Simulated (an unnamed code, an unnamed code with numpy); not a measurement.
# Electron–phonon renormalisation of the gap of BAs, part 5 of 5

Wanted: the zero-point renormalisation and temperature dependence of the gap of BAs. The cell was relaxed beforehand at this level; its volume lies 2.8 % under that of the starting entry.

unnamed code; DFT LDA, scalar-relativistic, plane waves, PAW.

So far, gap on the ground-state mesh (eV): step 2 (tight relaxation) 1.10; step 3 (effective masses) 1.10; step 13 (another volume, V/V0 0.985) 1.10; step 16 (another volume, V/V0 1.015) 1.12. Also highest frequency on the path or at a solved wavevector (cm⁻¹): step 5 (phonons, k-mesh 10×10×10, q mesh 2×2×2) 741; step 10 (k-mesh 12×12×12, q mesh 3×3×3) 736; step 15 (k-mesh 12×12×12, q mesh 3×3×3, V/V0 0.985) 749.

## (18) Phonons, k-mesh 12×12×12, q mesh 3×3×3 (run 3)

File input.yaml:

```yaml
crystal:
  lattice:
    - [0.0, 2.3778114644, 2.3778114644]
    - [2.3778114644, 0.0, 2.3778114644]
    - [2.3778114644, 2.3778114644, 0.0]
  atoms:
    - { symbol: B, position: [0.0, 0.0, 0.0] }
    - { symbol: As, position: [0.75, 0.75, 0.75] }
kpoints:
  mp_grid: { grid: [12, 12, 12] }
hamiltonian:
  xc: lda
scf:
  occupations: { method: fixed }
output:
  eigenvalues: true
phonons:
  method: dfpt
  qmesh: [3, 3, 3]
  temperatures: { t_max: 1000, t_step: 50 }
  qpath:
    path:
      - [[0.0, 0.0, 0.0], [0.5, 0.0, 0.5], [0.5, 0.25, 0.75], [0.375, 0.375, 0.75], [0.0, 0.0, 0.0], [0.5, 0.5, 0.5], [0.625, 0.25, 0.625], [0.5, 0.25, 0.75], [0.5, 0.5, 0.5], [0.375, 0.375, 0.75]]
      - [[0.625, 0.25, 0.625], [0.5, 0.0, 0.5]]
    npoints: 10
```

Run with:

```
$ dft run input.yaml --threads 16 --pin off --max-ram 61440MiB --backend cuda --events-out ev --progress --plain --runs-dir out
```

Numbers of over 12 decimals in the logs are rounded to 6 here.

The log of the run:

```text
[...]
Crystal: 2 atoms, lattice volume = 26.888 Å³
Basis set: ecut = 420 eV, 531 PW (Γ), exchange–correlation on 48×48×48 points (8 copies of the dense FFT grid, shifted against one another)
Bands: 13, of which v1, the nominal top of the filled ones, is band 9 counted from 1 (8 counted from 0)
Symmetry: 24 space group operations
k-points: 72 of 1728 (time reversal used)
[...]
optical modes at Γ + LO–TO along q̂ = [0.0000, 1.0000, 0.0000]:
      ω (cm⁻¹)  modes    IR ((D/Å)²/amu)
        689.50      2             1.2056
        693.07      1             0.6028
  optical modes at Γ + LO–TO along q̂ = [0.0000, 0.0000, 1.0000]:
      ω (cm⁻¹)  modes    IR ((D/Å)²/amu)
        689.50      2             1.2056
        693.07      1             0.6028
--- Phonons (arbitrary-q DFPT): 4 irreducible q on the 3×3×3 mesh ---
[...]
interpolated dispersion: 103 rows × 6 modes
[...]
[key lines of the parts left out:]
SCF converged after 8 iterations
Free energy (F): -4923.526398 eV
Fermi energy:    11.055523 eV
```

The job ended after 4.2 s (1 × NVIDIA GB200 with 16 threads of Arm Neoverse V2, shared host; peak memory 1.3 GiB; 23 s of CPU time).

LO-TO term included. Phonon branches along the path, in cm⁻¹:

| point | branch 1 | branch 2 | branch 3 | branch 4 | branch 5 | branch 6 |
| --- | --- | --- | --- | --- | --- | --- |
| Γ | 0 | 0 | 0 | 690 | 690 | 693 |
| halfway | 150 | 150 | 229 | 658 | 658 | 713 |
| X | 190 | 190 | 315 | 615 | 615 | 724 |
| halfway | 202 | 212 | 300 | 614 | 623 | 716 |
| W | 213 | 250 | 269 | 614 | 633 | 705 |
| halfway | 200 | 244 | 280 | 616 | 631 | 707 |
| K | 187 | 243 | 286 | 619 | 628 | 710 |
| halfway | 132 | 170 | 234 | 664 | 669 | 698 |
| Γ | 0 | 0 | 0 | 690 | 690 | 693 |
| halfway | 110 | 110 | 221 | 675 | 675 | 698 |
| L | 139 | 139 | 305 | 661 | 661 | 698 |
| halfway | 165 | 203 | 292 | 643 | 648 | 700 |
| U | 187 | 243 | 286 | 619 | 628 | 710 |
| halfway | 200 | 244 | 280 | 616 | 631 | 707 |
| W | 213 | 250 | 269 | 614 | 633 | 705 |
| halfway | 175 | 214 | 288 | 636 | 648 | 701 |
| L | 139 | 139 | 305 | 661 | 661 | 698 |
| halfway | 165 | 203 | 292 | 643 | 648 | 700 |
| K | 187 | 243 | 286 | 619 | 628 | 710 |
| jump to U | 187 | 243 | 286 | 619 | 628 | 710 |
| halfway | 190 | 208 | 307 | 616 | 618 | 720 |
| X | 190 | 190 | 315 | 615 | 615 | 724 |

The phonon branches as a text plot (rows in cm⁻¹):

```
    709 | ***********************   *****************************
    679 |****                ***********
    649 |    **           ****          *******    **********
    619 |      ************                  ********       *****
    589 |
    558 |
    528 |
    498 |
    468 |
    438 |
    407 |
    377 |
    347 |
    317 |       ****                     **            ***     **
    287 |      *    ** ***             **  *******  ***   *****
    257 |     *      ********                 *******        *
    226 |    *      ***    * *        *      *    *  *      * *
    196 |   *   *****  **** * *      *      * **** **     ** ****
    166 |     **           * * *           ***       *** ****
    136 |  ***              ***     *  *****           ***
    106 | **                  ***    **
     75 | *                    **   *
     45 |*                      ** *
     15 |                        ***
         Γ       X    W  K        Γ      L     U  W     L   K|U X
```

For the highest frequency on the path or at a solved wavevector, step 10 gave 736 cm⁻¹; this run, with V/V0 1.015, gives 724 cm⁻¹.

## (19) Thermal expansion and the gap

Mode Grüneisen parameters and the bulk modulus give the expansion, and the volume potential turns it into a shift of the gap.

This step: DFT LDA, scalar-relativistic, plane waves, PAW (unnamed code with numpy post-processing).

Numbers from this step:

* bulk modulus: 147.2 GPa
* mean Grüneisen: 0.895
* volume deformation potential of the gap: 0.887 eV

Modes matched by rank; isotropic. Lattice part, by row:

| T (K) | dV/V from the static cell (%) | volume expansion (1e-6/K) | gap shift (meV) |
| --- | --- | --- | --- |
| 0 | 0.743 | - | 6.6 |
| 100 | 0.75 | 2.49 | 6.7 |
| 200 | 0.797 | 7 | 7.1 |
| 300 | 0.889 | 11.1 | 7.9 |
| 400 | 1.014 | 13.7 | 9 |
| 600 | 1.318 | 16.3 | 11.7 |
| 800 | 1.656 | 17.4 | 14.7 |

## (20) What came out

- gap shift at 0 K, 2×2×2 cells (16 atoms): -71 meV ± 4
- gap shift at 0 K, 3×3×3 cells (54 atoms): -88 meV ± 2
- gap shift at 300 K, 3×3×3 cells (54 atoms): -96 meV ± 3
- gap shift at 600 K, 3×3×3 cells (54 atoms): -135 meV ± 4
- shift by zero-point expansion: 7 meV
- further shift by expansion from 0 to 300 K: 1 meV

**Reading.** Zero-point motion shifts the gap of BAs by about -88 meV in a supercell of 54 atoms. From 0 to 600 K the vibrations narrow the gap by 47 meV at fixed cell. The zero-point shift moves from -71 to -88 meV between the smallest and the largest supercell, so size matters more than the noise. The method is adiabatic and samples the harmonic distribution with a few configurations. The expansion comes from force constants on a 3×3×3 mesh. Spin–orbit coupling is left out, which can shift and split bands of the heavier elements.

Computed beside measured:

```
                 quantity  measured              LDA  LDA, the unnamed code with numpy
   lattice constant a (Å)    4.7741   4.732 (-0.9 %)                       -
band gap (least gap) (eV)      1.82  1.10 (-0.72 eV)                       -
       bulk modulus (GPa)       148                -            147 (-0.5 %)
```

Measured values from arxiv:1906.04101 (2019) and arxiv:1911.11281 (2019).

**Verdict.** The lattice constant a is off by -0.9 %: fair agreement. The band gap is off by -0.72 eV: a clear miss. Local and semilocal functionals usually give gaps below the measured ones. An optical gap can lie under the band gap by the exciton's binding. Zero-point and thermal motion shift the measured gap. The bulk modulus is off by -0.5 %: good agreement. The grades are ours: good and fair within 0.7 and 1.5 % for the lattice constant a and 5 and 12 % for the bulk modulus. Zero-point motion and thermal expansion (measured at up to 100 K) are not in the computed lattice constants and bulk modulus.

[Launcher and loader lines and one remark on files are left out of these logs.]

[Logs are printed without paths, hosts, clocks, repeated set-up lines and the standing remarks that a program may print on its own settings, such as how far it seeks lower states.]

[Hosts, paths, dates, database ids (printed as entryN), source tags and the programs' standing remarks are cut or masked in the printed files.]
